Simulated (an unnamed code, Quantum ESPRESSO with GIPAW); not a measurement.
# Solid-state NMR of BaYF5 by GIPAW, part 2 of 2

The task is to compute the NMR parameters of BaYF5 site by site.

Quantum ESPRESSO with GIPAW; PBEsol.

So far. Step 2 (Self-consistent run): It converged in 14 cycles to an estimated accuracy of 5e-11 Ry, on 3 irreducible k-points.

## Step 3: GIPAW: job nmr (continued)

Level of this step: DFT, PBEsol, plane-wave PAW (pslibrary 1.0.0 recipes), scalar-relativistic, GIPAW shieldings (Quantum ESPRESSO with GIPAW).

The f-sum rule is met to 0.012 of 55.4 (0.02 %). Converged shieldings require that this miss be small, but a small miss does not prove them. This build smooths some augmentation functions of the files as it reads them, which, it says, moves results; by how much was not measured here.

From the symmetric part of each tensor, with principal values σ11 ≤ σ22 ≤ σ33: σ_iso is their mean, the span is σ33 − σ11 and the skew 3(σ_iso − σ22)/span. (gipaw.x prints an anisotropy in another convention.)

| site | atom no. | atoms in cell | σ_iso (ppm) | span (ppm) | skew |
| --- | --- | --- | --- | --- | --- |
| Ba | 1 | 1 | 5318 | 177 | -1.00 |
| Y | 2 | 1 | 2667.6 | 115.1 | -1.00 |
| F(1) | 3 | 1 | 138.3 | 174.7 | -1.00 |
| F(2) | 4 | 4 | 150.5 | 73.4 | 0.04 |

The macroscopic shape term is switched off. For a spherical sample the valence susceptibility of this run would add about 9 ppm to every site, a rough estimate, since the susceptibility converges slowly and lacks part of the PAW terms. Differences within the crystal don't depend on it, but shieldings of different compounds can't be compared to better than a few ppm without it.

An axis of order three or more runs through Ba, Y and F(1), so two principal values coincide and the skew is ±1. In this run the largest span among the lighter atoms is that of F(1) (site symmetry 4/mmm), with principal values 21.8, 196.5 and 196.5 ppm.

How the isotropic values are made up (ppm). The core part is that of the free atom's core; bare is the current of the smooth valence states; the last two are what the PAW spheres add to the diamagnetic and the paramagnetic current:

| site | core | bare | reconstruction, dia | reconstruction, para |
| --- | --- | --- | --- | --- |
| Ba | 6128.2 | 106.9 | -38.3 | -879.1 |
| Y | 3553.1 | 80.1 | -28.3 | -937.3 |
| F(1) | 305.8 | 59.6 | 42.9 | -270.1 |
| F(2) | 305.8 | 61.7 | 43.1 | -260.1 |

## Step 4: Quadrupolar couplings

137Ba has a quadrupole moment, which couples to the field gradient and broadens the lines. The gradient is a property of the ground-state density and needs no response; it is taken from a second code that counts the whole PAW charge. C_Q = eQV_zz/h, with Q = 0.236 barn for 137Ba.

This step: DFT, PBEsol, plane-wave PAW, default files (PAW set soft_2), scalar-relativistic, field gradients (unnamed code), on the same atoms.

The input, input.yaml:

```yaml
crystal:
  lattice:
    - [3.906738, 0.0, 0.0]
    - [0.0, 3.906738, 0.0]
    - [0.0, 0.0, 6.763977]
  atoms:
    - { symbol: Ba, position: [0.5, 0.5, 0.5] }
    - { symbol: "Y", position: [0.0, 0.0, 0.0] }
    - { symbol: F, position: [0.0, 0.0, 0.5] }
    - { symbol: F, position: [0.0, 0.5, 0.1837521375] }
    - { symbol: F, position: [0.0, 0.5, 0.8162478625] }
    - { symbol: F, position: [0.5, 0.0, 0.1837521375] }
    - { symbol: F, position: [0.5, 0.0, 0.8162478625] }
kpoints:
  mp_grid: { grid: [5, 5, 3] }
scf:
  occupations: { method: fixed }
hamiltonian:
  xc: pbesol
  pseudopotentials: { kind: paw, frozen_core: stored }
output:
  forces: false
  stress: false
  efg: { quadrupole_moments_barn: { Ba: 0.236 } }
```

Started as:

```
> dft run input.yaml --threads 4 --pin off --max-ram 8192MiB --backend cpu --events-out ev --progress --plain --runs-dir out
```

Output:

```text
[... set-up, SCF cycles and energies left out ...]
--- PAW observables at the nuclei: V_zz in 10²¹ V/m², potentials from the cell's mean, atoms counted from 1 ---
  atom   1  Ba V_zz =    +1.527296   η = 0.0000   by run symmetry: allowed   C_q = +8.7154 MHz
  atom   2  Y  V_zz =    +3.196037   η = 0.0000   by run symmetry: allowed
  atom   3  F  V_zz =    -2.819598   η = 0.0000   by run symmetry: allowed
  atom   4  F  V_zz =    +2.525899   η = 0.7193   by run symmetry: allowed
  atom   5  F  V_zz =    +2.525899   η = 0.7193   by run symmetry: allowed
  atom   6  F  V_zz =    +2.525899   η = 0.7193   by run symmetry: allowed
  atom   7  F  V_zz =    +2.525899   η = 0.7193   by run symmetry: allowed
[the lines on potentials at the nuclei are left out]
```

Run time: 0.67 s. Hardware: 4 threads of Arm Neoverse V2, shared host; peak memory 0.4 GiB.

Among nuclei of half-integer spin the second-order effect is largest for 137Ba on Ba (spin 3/2, C_Q 8.72 MHz): at 9.4 T it moves the centre of gravity of the MAS line by -947 ppm from δ_iso, and by a quarter of that at twice the field, by δ_Q = −(3/40)(C_Q/ν0)²(1 + η²/3)[I(I+1) − 3/4]/[I²(2I−1)²] × 10⁶ ppm with ν0 = 44.8 MHz. A line so broad is out of reach of MAS and is recorded static.

## Step 5: Sites, surroundings and shifts

A shielding is counted from the bare nucleus and a shift from a reference compound, with the opposite sign. A fitted line does better than one reference, as its slope takes up part of the functional's error.

Reference lines, from the same functional and files: 19F: δ = (90.6 − σ) / 1.258, zero at CFCl3, fitted to 14 measured values, from BaF2, BaLiF3, CdF2, InF3, K3YF6, KF, LiF, MgF2 and NaF and others, with a scatter of 7.1 ppm r.m.s. (CaF2, LaF3 and ScF3 fall off this line, as semilocal functionals put their cations' empty d or f shells too low, and are left out), on σ without the shape term. Kinds of site that fitted badly were split off after the misses were seen, so the scatter is that of the points kept.

Covalently bonded atoms count as neighbours within 1.18 times the sum of their radii. Otherwise a cation's neighbours lie within 1.2 times its shortest bond (1.3 for large cations, each anion's radius taken off where they differ), and an anion's are the cations that count it.

| site | atom no. | atoms in cell | surroundings | bonds (Å) | δ_iso (ppm) | C_Q (MHz) | η_Q |
| --- | --- | --- | --- | --- | --- | --- | --- |
| Ba | 1 | 1 | BaF12 | 2.76 to 2.90 | - | 8.72 | 0.00 |
| Y | 2 | 1 | YF8 | 2.315 | - | - | - |
| F(1) | 3 | 1 | bound to Ba4 | 2.762 | -37.9 | - | - |
| F(2) | 4 | 4 | bound to Y2Ba2 | 2.32 to 2.90 | -47.7 | - | - |

The 2 F sites spread over 12.3 ppm in shielding, from F(1) (least shielded) to F(2).

Simulated spectrum: 19F MAS at 30 kHz, 7.05 T (282.5 MHz), lines broadened by 2 ppm; rigid lattice, with dipolar and J couplings left out. Its lines over 1.5 % of the strongest:

| δ (ppm) | area |
| --- | --- |
| -37.9 | 0.23 |
| -47.7 | 1.00 |

At this broadening the 2 isotropic lines are resolved; in a real sample the residual dipolar coupling among these abundant spins may hide that.

## Step 6: What the settings change

Each row names what was changed: another mesh tests the sampling of the zone; another cutoff tests the basis.

Changes of σ_iso (ppm) against the run above (PBEsol, cutoffs 55 and 330 Ry, mesh 4×4×2).

| run | f-sum miss | Ba | Y | F(1) | F(2) |
| --- | --- | --- | --- | --- | --- |
| mesh 5×5×3 | 0.012 | -1.4 | -0.9 | -1.7 | -1.1 |
| cutoffs 70 and 420 Ry | 0.010 | +0.7 | +1.0 | +0.2 | +0.2 |

The largest move is -1.7 ppm, on F(1), from mesh 5×5×3.

## Step 7: Results

```json
{
  "19F shift": "-37.9, -47.7 ppm",
  "89Y shielding without shape term": "2667.6 ppm",
  "137Ba shielding without shape term": "5318 ppm",
  "137Ba size of C_Q": "8.72 MHz"
}
```

19F has 2 sites, in the ratio 1:4: F(1) (bound to Ba4) at a shift of -37.9 and F(2) (bound to Y2Ba2) at a shift of -47.7 ppm. Going to mesh 5×5×3 changes no isotropic shielding by more than 1.8 ppm, a first measure of the error left in that respect. Going to cutoffs 70 and 420 Ry changes no isotropic shielding by more than 1.1 ppm, a first measure of the error left in that respect. Spin-orbit coupling is missing, which matters for Ba; it can also move field gradients at such atoms, by some per cent and up to a factor of two. The scalar-relativistic files are used with non-relativistic response operators, which weighs most on the heavy atoms' own shieldings. This build of gipaw.x prints that it is not audited and that its numbers are no references by themselves. It also reports spline_ps as false although the input sets it; why was not traced. The field gradients use PAW files made for PBE. Without spin-orbit coupling, gradients at and beside the heavy atoms are unsure.

[Banner, clock, file and message-heading lines were taken out of the pw.x and gipaw.x logs.]

[Logs are printed without paths, hosts, clocks, repeated set-up lines and the standing remarks that a program may print on its own settings, such as how far it seeks lower states.]

[Hosts, paths, dates, database ids (printed as entryN), source tags and the programs' standing remarks are cut or masked in the printed files.]

[Where no reference line passes its bar on scatter, no shift is given, so a measured shift of this compound may stand uncompared.]

[This study's Quantum ESPRESSO runs used a patched development version (8.0dev).]
